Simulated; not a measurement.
# P_S in CdS (F-43m), charge +1

Aim: the structure, spin and electronic states of P_S in CdS (F-43m) with charge +1. The model is a cell of 54 host atoms with 1 S taken out and 1 P put in.

Method: plane-wave PAW DFT, r2SCAN; relaxation and single points of a defect supercell at fixed charge in a uniform background.

### 1. The structure

The cell holds 54 atoms: 27 Cd, 26 S and 1 P. Its edges and angles: a = 12.471 Å, b = 12.471 Å, c = 12.471 Å, α = 60.0°, β = 60.0°, γ = 60.0°. It derives from CdS (space group F-43m). Nearest the centre at fractional (0.250, 0.583, 0.583): P10 at 0.00 Å, Cd17 at 2.55 Å, Cd29 at 2.55 Å, Cd33 at 2.55 Å, Cd35 at 2.55 Å, S26 at 4.16 Å, S12 at 4.16 Å, S8 at 4.16 Å. The cell carries charge +1.

As a file:

```xyz
54
Lattice="0.0000 8.8180 8.8180 8.8180 0.0000 8.8180 8.8180 8.8180 0.0000" Properties=species:S:1:pos:R:3 pbc="T T T"
Cd    0.0000    0.0000    0.0000
S     4.4090    4.4090    4.4090
Cd    2.9393    2.9393    0.0000
S     7.3484    7.3484    4.4090
Cd    5.8787    5.8787    0.0000
S    10.2877   10.2877    4.4090
Cd    2.9393    0.0000    2.9393
S     7.3484    4.4090    7.3484
Cd    5.8787    2.9393    2.9393
P    10.2877    7.3484    7.3484
Cd    8.8180    5.8787    2.9393
S    13.2270   10.2877    7.3484
Cd    5.8787    0.0000    5.8787
S    10.2877    4.4090   10.2877
Cd    8.8180    2.9393    5.8787
S    13.2270    7.3484   10.2877
Cd   11.7574    5.8787    5.8787
S    16.1664   10.2877   10.2877
Cd    0.0000    2.9393    2.9393
S     4.4090    7.3484    7.3484
Cd    2.9393    5.8787    2.9393
S     7.3484   10.2877    7.3484
Cd    5.8787    8.8180    2.9393
S    10.2877   13.2270    7.3484
Cd    2.9393    2.9393    5.8787
S     7.3484    7.3484   10.2877
Cd    5.8787    5.8787    5.8787
S    10.2877   10.2877   10.2877
Cd    8.8180    8.8180    5.8787
S    13.2270   13.2270   10.2877
Cd    5.8787    2.9393    8.8180
S    10.2877    7.3484   13.2270
Cd    8.8180    5.8787    8.8180
S    13.2270   10.2877   13.2270
Cd   11.7574    8.8180    8.8180
S    16.1664   13.2270   13.2270
Cd    0.0000    5.8787    5.8787
S     4.4090   10.2877   10.2877
Cd    2.9393    8.8180    5.8787
S     7.3484   13.2270   10.2877
Cd    5.8787   11.7574    5.8787
S    10.2877   16.1664   10.2877
Cd    2.9393    5.8787    8.8180
S     7.3484   10.2877   13.2270
Cd    5.8787    8.8180    8.8180
S    10.2877   13.2270   13.2270
Cd    8.8180   11.7574    8.8180
S    13.2270   16.1664   13.2270
Cd    5.8787    5.8787   11.7574
S    10.2877   10.2877   16.1664
Cd    8.8180    8.8180   11.7574
S    13.2270   13.2270   16.1664
Cd   11.7574   11.7574   11.7574
S    16.1664   16.1664   16.1664
```

Known beforehand: the electronic dielectric constant, 6.49, and the static one, 10.34, computed on the host (DFPT, PBEsol, on the r2SCAN cell), and a cell off the functional's own equilibrium shifts the ionic part.

The cell's shortest repeat is 12.5 Å.

### 2. Relaxing the atoms, r2SCAN

Each atom starts 0.05 Å or so off its site in a random direction: a symmetric start keeps its symmetry, and would miss off-centre moves and Jahn–Teller distortions. Forces are taken at one point at (¼, ¼, ¼). The cell holds 1 electron fewer than the neutral one, with a uniform background that keeps it neutral on the whole.

Contents of qp1.relax/input.yaml:

```yaml
crystal:
  lattice:
    - [0.0, 2.93934313, 2.93934313]
    - [2.93934313, 0.0, 2.93934313]
    - [2.93934313, 2.93934313, 0.0]
  atoms:
    - { symbol: Cd, position: [0.0, 0.0, 0.0] }
    - { symbol: S, position: [0.75, 0.75, 0.75] }
  supercell: [3, 3, 3]
  defects: [{ substitution: { at: 9, symbol: P } }]
total_charge: 1
basis:
  ecutwfc: 500
  xc_grid: 2
hamiltonian:
  xc: r2scan
  pseudopotentials: { kind: paw, paw: { folder: soft_1 } }
kpoints:
  mp_grid: { grid: [1, 1, 1], shift: [0.25, 0.25, 0.25] }
scf:
  occupations: { method: fixed }
  max_iter: 100
output:
  forces: true
  charged_corrections: { epsilon: 6.49, static_epsilon: 10.34 }
relax:
  f_tol: 0.02
  max_steps: 80
  random_displacement: { amplitude: 0.05, seed: 1787 }
checkpoint:
  write: "../qp1.relax.run"
  compress: false
  write_wavefunctions: true
  write_every: 100000
```

Run with:

```
> dft run input.yaml --threads 4 --pin off --max-ram 15073MiB --backend cpu --events-out ev --progress --plain --runs-dir out
```

Numbers of over 12 decimals in the logs are rounded to 6 here.

What it wrote:

```text
[... repeated set-up lines and file paths are left out, and long positions are rounded to six places ...]
Engine: dft, aarch64-unknown-linux-gnu
Pseudopotentials: kind: paw
Pseudopotential: Cd, paw, valence charge 20, recommended cutoff 500 eV (meta_gga), soft_1/Cd.paw
Pseudopotential: S, paw, valence charge 6, recommended cutoff 500 eV (meta_gga), soft_1/S.paw
Pseudopotential: P, paw, valence charge 5, recommended cutoff 500 eV (meta_gga), soft_1/P.paw
Functional definition: r2SCAN
  parameter k0 = 0.174
  parameter k1 = 0.065
  parameter a1 = 4.9479
  exchange = r2scan_x(k0 = k0, k1 = k1, a1 = a1)
  correlation = r2scan_c
Crystal: 54 atoms, lattice volume = 1371.338 Å³
Basis set: ecut = 500 eV, 34717 PW (Γ), exchange–correlation on 192×192×192 points (8 copies of the dense FFT grid, shifted against one another)
Bands: 420, of which v1, the nominal top of the filled ones, is band 350 counted from 1 (349 counted from 0)
Symmetry: 1 space group operations
k-points: 1
Non-local potential: Cd, projectors of the file, l = 0: 3, l = 1: 2, l = 2: 2, l = 3: 1
Non-local potential: S, projectors of the file, l = 0: 2, l = 1: 2, l = 2: 1
Non-local potential: P, projectors of the file, l = 0: 2, l = 1: 2, l = 2: 1
PAW form: soft (Blöchl's): semilocal exchange-correlation on the pseudo side does not see the compensation charge
PAW frozen core: Cd, regenerated for the run's functional (the file was generated under x = pbe(κ = 0.804, μ = 0.219515), c = pbe(β = 0.066725))
PAW frozen core: S, regenerated for the run's functional (the file was generated under x = pbe(κ = 0.804, μ = 0.219515), c = pbe(β = 0.066725))
PAW frozen core: P, regenerated for the run's functional (the file was generated under x = pbe(κ = 0.804, μ = 0.219515), c = pbe(β = 0.066725))
PAW one-centre angular grid: Cd, 590 points (default); XC on 160 Gauss nodes
PAW one-centre angular grid: S, 302 points (default); XC on 160 Gauss nodes
PAW one-centre angular grid: P, 302 points (default); XC on 160 Gauss nodes
Initial density: superposition of atomic densities (chi_scale 0.1, normalization cell, long waves kept (reshape's long-wave potential 0.12 eV rms))
Initial wavefunctions: pseudopotential atomic-orbital guess
Functional: x = r2scan, c = r2scan; τ floored in thin density (d = 2e-4 eV/Å³)
iter 1 solved again at ethr=2.60e-3 eV; its pass at ethr=3.10e-3 eV (dr2=1.82e1 eV) is discarded
SCF iter   1: F=—  HF=-247599.297720 eV  |F-HF|=—  |Δ(HF+E_count)|=         —  Δρ=3.48e-2  dr2=1.82e1  dr2_τ=3.91e-1  ethr=2.60e-3  ⟨swp⟩=1.0  Hψ=1673  notcnv=0  defer=66
preconditioner: auto → Resta (q_TF=auto, 2.439 Å⁻¹)  ε∞=4.2  [insulator: Δε(μ)=0.006 eV  Ē_g=12.298 eV  n_scr=330 (ndim 8)  ℏωp=22.1 eV  f_vac=0.076  ε∞_Penn≈4.2]
SCF iter   2: F=—  HF=-247597.427487 eV  |F-HF|=—  |Δ(HF+E_count)|=    1.87e0  Δρ=1.73e-2  dr2=4.37e0  dr2_τ=3.19e-1  ethr=2.60e-3  ⟨swp⟩=2.0  Hψ=572  notcnv=0  defer=68
SCF iter   3: F=—  HF=-247597.912752 eV  |F-HF|=—  |Δ(HF+E_count)|=   4.85e-1  Δρ=1.03e-2  dr2=2.14e0  dr2_τ=6.86e-2  ethr=6.24e-4  ⟨swp⟩=2.0  Hψ=685  notcnv=0  defer=68
SCF iter   4: F=—  HF=-247597.955800 eV  |F-HF|=—  |Δ(HF+E_count)|=   4.30e-2  Δρ=5.18e-3  dr2=5.65e-1  dr2_τ=1.52e-2  ethr=3.05e-4  ⟨swp⟩=2.0  Hψ=572  notcnv=0  defer=68
SCF iter   5: F=—  HF=-247597.959430 eV  |F-HF|=—  |Δ(HF+E_count)|=   3.63e-3  Δρ=5.18e-3  dr2=6.21e-1  dr2_τ=7.77e-3  ethr=8.07e-5  ⟨swp⟩=2.0  Hψ=469  notcnv=0  defer=68
SCF iter   6: F=—  HF=-247597.932266 eV  |F-HF|=—  |Δ(HF+E_count)|=   2.72e-2  Δρ=3.60e-3  dr2=2.92e-1  dr2_τ=3.87e-3  ethr=8.07e-5  ⟨swp⟩=2.0  Hψ=355  notcnv=0  defer=68
SCF iter   7: F=—  HF=-247597.942119 eV  |F-HF|=—  |Δ(HF+E_count)|=   9.85e-3  Δρ=3.39e-3  dr2=2.54e-1  dr2_τ=3.72e-3  ethr=4.17e-5  ⟨swp⟩=2.0  Hψ=355  notcnv=0  defer=68
SCF iter   8: F=—  HF=-247597.939360 eV  |F-HF|=—  |Δ(HF+E_count)|=   2.76e-3  Δρ=3.37e-3  dr2=2.49e-1  dr2_τ=6.92e-4  ethr=3.62e-5  ⟨swp⟩=2.0  Hψ=355  notcnv=0  defer=66
SCF iter   9: F=—  HF=-247597.932524 eV  |F-HF|=—  |Δ(HF+E_count)|=   6.84e-3  Δρ=3.92e-3  dr2=3.51e-1  dr2_τ=2.40e-3  ethr=3.56e-5  ⟨swp⟩=1.0  Hψ=354  notcnv=0  defer=66
SCF iter  10: F=—  HF=-247597.944229 eV  |F-HF|=—  |Δ(HF+E_count)|=   1.17e-2  Δρ=3.42e-3  dr2=2.65e-1  dr2_τ=2.27e-3  ethr=3.56e-5  ⟨swp⟩=2.0  Hψ=355  notcnv=0  defer=66
SCF iter  11: F=—  HF=-247597.942123 eV  |F-HF|=—  |Δ(HF+E_count)|=   2.11e-3  Δρ=3.36e-3  dr2=2.51e-1  dr2_τ=6.68e-4  ethr=3.56e-5  ⟨swp⟩=1.0  Hψ=354  notcnv=0  defer=66
SCF iter  12: F=—  HF=-247597.935837 eV  |F-HF|=—  |Δ(HF+E_count)|=   6.29e-3  Δρ=3.26e-3  dr2=2.38e-1  dr2_τ=1.08e-3  ethr=3.56e-5  ⟨swp⟩=1.0  Hψ=354  notcnv=0  defer=66
SCF iter  13: F=—  HF=-247597.935650 eV  |F-HF|=—  |Δ(HF+E_count)|=   1.87e-4  Δρ=4.33e-3  dr2=4.16e-1  dr2_τ=3.33e-3  ethr=3.39e-5  ⟨swp⟩=1.0  Hψ=354  notcnv=0  defer=66
SCF iter  14: F=—  HF=-247597.930915 eV  |F-HF|=—  |Δ(HF+E_count)|=   4.74e-3  Δρ=3.79e-3  dr2=3.17e-1  dr2_τ=1.19e-3  ethr=3.39e-5  ⟨swp⟩=1.0  Hψ=354  notcnv=0  defer=66
SCF iter  15: F=—  HF=-247597.931144 eV  |F-HF|=—  |Δ(HF+E_count)|=   2.29e-4  Δρ=2.92e-3  dr2=1.92e-1  dr2_τ=2.18e-3  ethr=3.39e-5  ⟨swp⟩=1.0  Hψ=354  notcnv=0  defer=66
SCF iter  16: F=—  HF=-247597.930907 eV  |F-HF|=—  |Δ(HF+E_count)|=   2.37e-4  Δρ=2.92e-3  dr2=1.90e-1  dr2_τ=4.84e-4  ethr=2.74e-5  ⟨swp⟩=1.0  Hψ=354  notcnv=0  defer=66
SCF iter  17: F=—  HF=-247597.930123 eV  |F-HF|=—  |Δ(HF+E_count)|=   7.85e-4  Δρ=2.18e-3  dr2=1.05e-1  dr2_τ=5.09e-4  ethr=2.71e-5  ⟨swp⟩=1.0  Hψ=354  notcnv=0  defer=66
SCF iter  18: F=—  HF=-247597.929909 eV  |F-HF|=—  |Δ(HF+E_count)|=   2.13e-4  Δρ=9.05e-4  dr2=1.78e-2  dr2_τ=2.08e-4  ethr=1.50e-5  ⟨swp⟩=1.0  Hψ=354  notcnv=0  defer=66
SCF iter  19: F=—  HF=-247597.930036 eV  |F-HF|=—  |Δ(HF+E_count)|=   1.27e-4  Δρ=2.04e-3  dr2=9.35e-2  dr2_τ=7.72e-4  ethr=2.55e-6  ⟨swp⟩=1.0  Hψ=354  notcnv=0  defer=66  recentre
SCF iter  20: F=—  HF=-247597.929970 eV  |F-HF|=—  |Δ(HF+E_count)|=   6.64e-5  Δρ=1.23e-3  dr2=3.33e-2  dr2_τ=1.62e-4  ethr=2.55e-6  ⟨swp⟩=1.0  Hψ=354  notcnv=0  defer=66
SCF iter  21: F=—  HF=-247597.930021 eV  |F-HF|=—  |Δ(HF+E_count)|=   5.14e-5  Δρ=1.88e-3  dr2=7.76e-2  dr2_τ=6.12e-4  ethr=2.55e-6  ⟨swp⟩=1.0  Hψ=354  notcnv=0  defer=66  recentre
SCF iter  22: F=—  HF=-247597.929887 eV  |F-HF|=—  |Δ(HF+E_count)|=   1.34e-4  Δρ=9.45e-4  dr2=1.97e-2  dr2_τ=1.55e-4  ethr=2.55e-6  ⟨swp⟩=1.0  Hψ=354  notcnv=0  defer=66
SCF iter  23: F=—  HF=-247597.929937 eV  |F-HF|=—  |Δ(HF+E_count)|=   5.03e-5  Δρ=1.21e-3  dr2=3.18e-2  dr2_τ=3.00e-4  ethr=2.55e-6  ⟨swp⟩=1.0  Hψ=354  notcnv=0  defer=66
[...]
SCF iter  15: F=—  HF=-247598.432092 eV  |F-HF|=—  |Δ(HF+E_count)|=   5.18e-5  Δρ=4.80e-4  dr2=5.22e-3  dr2_τ=7.70e-5  ethr=1.10e-6  ⟨swp⟩=1.0  Hψ=354  notcnv=0  defer=66
SCF iter  16: F=—  HF=-247598.432210 eV  |F-HF|=—  |Δ(HF+E_count)|=   1.18e-4  Δρ=6.42e-4  dr2=9.24e-3  dr2_τ=3.32e-5  ethr=7.45e-7  ⟨swp⟩=1.0  Hψ=354  notcnv=0  defer=66
SCF iter  17: F=—  HF=-247598.432229 eV  |F-HF|=—  |Δ(HF+E_count)|=   1.83e-5  Δρ=4.81e-4  dr2=5.15e-3  dr2_τ=6.89e-5  ethr=7.45e-7  ⟨swp⟩=1.0  Hψ=354  notcnv=0  defer=66
SCF iter  18: F=—  HF=-247598.432203 eV  |F-HF|=—  |Δ(HF+E_count)|=   2.54e-5  Δρ=7.83e-4  dr2=1.36e-2  dr2_τ=5.48e-5  ethr=7.36e-7  ⟨swp⟩=1.0  Hψ=354  notcnv=0  defer=66  recentre
SCF iter  19: F=—  HF=-247598.432180 eV  |F-HF|=—  |Δ(HF+E_count)|=   2.30e-5  Δρ=4.53e-4  dr2=4.55e-3  dr2_τ=2.02e-5  ethr=7.36e-7  ⟨swp⟩=1.0  Hψ=354  notcnv=0  defer=66
SCF iter  20: F=—  HF=-247598.432149 eV  |F-HF|=—  |Δ(HF+E_count)|=   3.18e-5  Δρ=1.04e-4  dr2=2.35e-4  dr2_τ=6.88e-7  ethr=6.50e-7  ⟨swp⟩=1.0  Hψ=354  notcnv=0  defer=66
SCF iter  21: F=—  HF=-247598.432111 eV  |F-HF|=—  |Δ(HF+E_count)|=   3.77e-5  Δρ=1.68e-5  dr2=6.31e-6  dr2_τ=7.54e-8  ethr=3.36e-8  ⟨swp⟩=2.0  Hψ=387  notcnv=0  defer=66
SCF iter  22: F=—  HF=-247598.431258 eV  |F-HF|=—  |Δ(HF+E_count)|=   8.53e-4  Δρ=1.21e-4  dr2=3.27e-4  dr2_τ=2.55e-6  ethr=9.01e-10  ⟨swp⟩=2.0  Hψ=463  notcnv=0  defer=66
SCF iter  23: F=—  HF=-247598.431257 eV  |F-HF|=—  |Δ(HF+E_count)|=   7.97e-7  Δρ=4.12e-5  dr2=3.76e-5  dr2_τ=2.84e-7  ethr=9.01e-10  ⟨swp⟩=1.0  Hψ=354  notcnv=0  defer=66
SCF iter  24: F=—  HF=-247598.431257 eV  |F-HF|=—  |Δ(HF+E_count)|=   4.16e-8  Δρ=2.25e-5  dr2=1.12e-5  dr2_τ=7.04e-8  ethr=9.01e-10  ⟨swp⟩=1.0  Hψ=354  notcnv=0  defer=66
SCF iter  25: F=—  HF=-247598.431257 eV  |F-HF|=—  |Δ(HF+E_count)|=   3.35e-8  Δρ=9.10e-6  dr2=1.84e-6  dr2_τ=1.24e-8  ethr=9.01e-10  ⟨swp⟩=1.0  Hψ=354  notcnv=0  defer=66
SCF iter  26: F=—  HF=-247598.431257 eV  |F-HF|=—  |Δ(HF+E_count)|=  7.57e-10  Δρ=5.59e-6  dr2=6.97e-7  dr2_τ=5.42e-9  ethr=2.63e-10  ⟨swp⟩=1.0  Hψ=354  notcnv=0  defer=66
SCF iter  27: F=—  HF=-247598.431257 eV  |F-HF|=—  |Δ(HF+E_count)|=   3.17e-9  Δρ=3.62e-6  dr2=2.91e-7  dr2_τ=1.09e-9  ethr=9.95e-11  ⟨swp⟩=1.0  Hψ=354  notcnv=0  defer=66
SCF iter  28: F=-247598.431257 eV  HF=-247598.431257 eV  |F-HF|=2.33e-9  |Δ(HF+E_count)|=   1.02e-9  Δρ=4.07e-7  dr2=3.62e-9  dr2_τ=8.93e-11  ethr=1.43e-11  ⟨swp⟩=2.0  Hψ=1020  notcnv=0
SCF 5 converged in 28 iterations: F = -247598.431257 eV  dr2 = 3.62e-9
relax step   5: F+E_penalty+E_count = -247598.43125706 eV  Δ(F+E_penalty+E_count) = -3.736e-3 eV  max|allowed force component| = 1.305e-2 eV/Å  Δτ_max = 0.0157 Å  (28 SCF iters, accepted)
NSCF: frozen V_eff on 1 k-points
the band table was solved once a step of the walk had ended and its energy, with any forces and stress, was formed, with the checks that follow a solve (1757 applications of the Hamiltonian). They found nothing against the state; [...]
iter 1 solved again at ethr=1.14e-12 eV; its pass at ethr=3.10e-3 eV (dr2=8.00e-9 eV) is discarded
SCF iter   1: F=—  HF=-247598.431257 eV  |F-HF|=—  |Δ(HF+E_count)|=         —  Δρ=4.07e-7  dr2=3.63e-9  dr2_τ=8.93e-11  ethr=1.14e-12  ⟨swp⟩=2.0  Hψ=1513  notcnv=0
SCF iter   2: F=—  HF=-247598.431257 eV  |F-HF|=—  |Δ(HF+E_count)|=   2.47e-8  Δρ=2.06e-5  dr2=9.42e-6  dr2_τ=7.30e-8  ethr=1.00e-12  ⟨swp⟩=3.0  Hψ=990  notcnv=0  recentre
SCF iter   3: F=-247598.431257 eV  HF=-247598.431257 eV  |F-HF|=3.03e-9  |Δ(HF+E_count)|=   2.47e-8  Δρ=4.57e-7  dr2=4.59e-9  dr2_τ=3.49e-11  ethr=1.00e-12  ⟨swp⟩=1.0  Hψ=994  notcnv=0
SCF 6 converged in 3 iterations: F = -247598.431257 eV  dr2 = 4.59e-9
NSCF: frozen V_eff on 1 k-points
the band table was solved once a step of the walk had ended and its energy, with any forces and stress, was formed, with the checks that follow a solve (1185 applications of the Hamiltonian). They found nothing against the state; [...]
SCF converged after 3 iterations
Free energy (F): -247598.431257 eV
Harris-Foulkes:  -247598.431257 eV  (|F-HF|=3.03e-9)
Internal energy: -247598.431257 eV  (E = F + TS)
E sigma→0 (E₀):  -247598.431257 eV
Fermi energy:    6.438668 eV
--- Per-component energies (eV) ---
  E_band       = -14605.040158
  E_kinetic    = 14685.394430
  E_local      = -110032.833619  (includes V_loc(G=0)·N_el)
  E_nonlocal   = 4200.756406
  E_hartree    = 50073.518839
  E_xc         = -6248.551635
  E_vxc        = -8209.196686  (∫ρ·V_xc dr)
  E_paw        = -127895.900292  (= ΣΔE_a)
  E_vpaw       = -15909.288436  (= ΣTr[D̂ρ^β])
  E_aug_tail   = 0.000389  (compensation charges beyond the density's cutoff)
  E_vtau       = 513.089719  (kinetic-family band-sum trace: ∫τ·v_τ [+ j·A + Jᵃ·Aᵃ] dr)
  E_ewald      = -72362.622350
  E_core_change = -18.193425  (= ΣΔE_core)
  E_smearing   = -0.000000  (= −TS)
  E_closure    = 0.000000  (closes the sum)
  E_deformation_potential = 12.492000  (in the stress; not in F)
  Σ components = -247598.431257   (vs F -247598.431257, Δ=0.00e0)
--- Forces (eV/Å), atoms counted from 1 ---
  atom   1  Cd    -0.00229903     0.00640466     0.00040777
  atom   2  S      0.00334920    -0.00384780    -0.00033828
  [... 7 atoms left out ...]
  atom  10  P      0.00146721    -0.00661235     0.00465510
  [... 1 atom left out ...]
  atom  12  S      0.00276236    -0.00314130    -0.00349071
  [... 3 atoms left out ...]
  atom  16  S      0.00106389    -0.00386313    -0.00028770
  atom  17  Cd     0.00096508     0.00669761    -0.00368504
  [... 11 atoms left out ...]
  atom  29  Cd    -0.00463624     0.00411971    -0.00521455
  [... 3 atoms left out ...]
  atom  33  Cd    -0.00501413     0.01297188    -0.00093052
  [... 1 atom left out ...]
  atom  35  Cd    -0.00259677     0.00400060     0.00077167
  [... 10 atoms left out ...]
  atom  46  S      0.00014571    -0.00535116    -0.00131044
  [... 1 atom left out ...]
  atom  48  S      0.00352145    -0.00616110    -0.00516626
  [... 3 atoms left out ...]
  atom  52  S      0.00172758    -0.00605369    -0.00093187
  [... 2 atoms left out ...]
  max |Σ_I F_I| component: 2.62e-3 eV/Å
--- Charged-cell corrections in eV (Makov–Payne, q = +1.000 e, ε = 10.340) ---
  F (periodic)     = -247598.431257  (uncorrected; the corrections below are reported, never added to it)
  E_corr1          = +0.181020  (monopole, q²α_M/2εL)
  F Makov-Payne    = -247598.250237  (F + E_corr1; no measured alignment; for a localised charge, not one spread in a band: unchecked)
  no potential alignment in this run, which stands beside a crystal: run the host's input off dft write-host-input, and read the two finished runs by dft place-levels (neither reads a slab, a wire or a sheet, whose cell leaves a vacuum)
--- Band table (eV) ---
  k-point 0: bands = ["-97.8357", "-97.8348", "-97.8112", "-97.8110", [... 412 left out ...] "13.9137", "13.9167", "13.9184", "13.9971"]
--- Relaxed structure (5 steps of the walk, 5 accepted, 0 SCFs on fresh bases) ---
  F+E_penalty+E_count = -247598.43125706 eV   max|allowed force component| = 1.305e-2 eV/Å
  atoms:
    - { symbol: Cd, position: [-0.000361, -0.000235, 0.000284] }
    - { symbol: S, position: [0.249843, 0.250211, 0.249268] }
    [... 7 atoms left out ...]
    - { symbol: P, position: [0.250825, 0.583371, 0.584153] }
    [... 1 atom left out ...]
    - { symbol: S, position: [0.250880, 0.584109, 0.917464] }
    [... 3 atoms left out ...]
    - { symbol: S, position: [0.251508, 0.916750, 0.584246] }
    - { symbol: Cd, position: [0.000873, 0.664272, 0.664463] }
    [... 11 atoms left out ...]
    - { symbol: Cd, position: [0.332389, 0.334298, 0.664030] }
    [... 3 atoms left out ...]
    - { symbol: Cd, position: [0.329075, 0.666373, 0.334152] }
    [... 1 atom left out ...]
    - { symbol: Cd, position: [0.332253, 0.664661, 0.665398] }
    [... 10 atoms left out ...]
    - { symbol: S, position: [0.915358, 0.582514, 0.583675] }
    [... 1 atom left out ...]
    - { symbol: S, position: [0.917231, 0.583523, 0.916400] }
    [... 3 atoms left out ...]
    - { symbol: S, position: [0.917892, 0.915541, 0.583823] }
    [... 2 atoms left out ...]
```

The job ended after 8.9 min (4 threads of Arm Neoverse V2, shared host; peak memory 4.5 GiB; 35 min of CPU time).

The steps of the relaxation:

```tsv
step	energy less that of the first step (eV)	largest force component (eV/Å)
1	0.0000	0.6480
2	-0.4656	0.1335
3	-0.4965	0.0491
4	-0.4984	0.0536
5	-0.5021	0.0130
```

The atoms that moved most (Å, from the sites as typed, ahead of the random displacement, the mean shift of all atoms taken out):

```tsv
atom	dx	dy	dz	length
Cd33	0.005	-0.033	-0.038	0.050
Cd35	-0.029	-0.023	-0.025	0.045
Cd17	-0.040	-0.014	-0.011	0.044
Cd29	-0.014	-0.034	0.003	0.037
S28	0.016	0.023	0.010	0.030
S16	0.009	0.019	0.016	0.026
S30	0.017	0.020	0.005	0.026
S26	0.022	-0.004	-0.012	0.026
```

The largest force component ends at 0.0130 eV/Å, within the tolerance of 0.02 eV/Å. The energy fell by 0.50 eV, counted from the randomly displaced start.

Neighbours of P10 at the end:

```tsv
atom	distance (Å)
Cd35	2.484
Cd29	2.537
Cd17	2.546
Cd33	2.546
S26	4.131
S6	4.144
S52	4.147
S48	4.152
S22	4.161
S12	4.162
S16	4.162
S28	4.165
S14	4.167
S4	4.186
S8	4.190
S46	4.192
```

[end of part 1 of 2]

[Logs are printed without paths, hosts, clocks, repeated set-up lines and the standing remarks that a program may print on its own settings, such as how far it seeks lower states.]

[Hosts, paths, dates, database ids (printed as entryN), source tags and the programs' standing remarks are cut or masked in the printed files.]

[A defect's name tells the site on which it was built; relaxed atoms can leave that site.]

[For some hosts the program warned that the k-mesh of the response run may be too coarse for force constants and the static dielectric constant; such warnings are not shown here.]
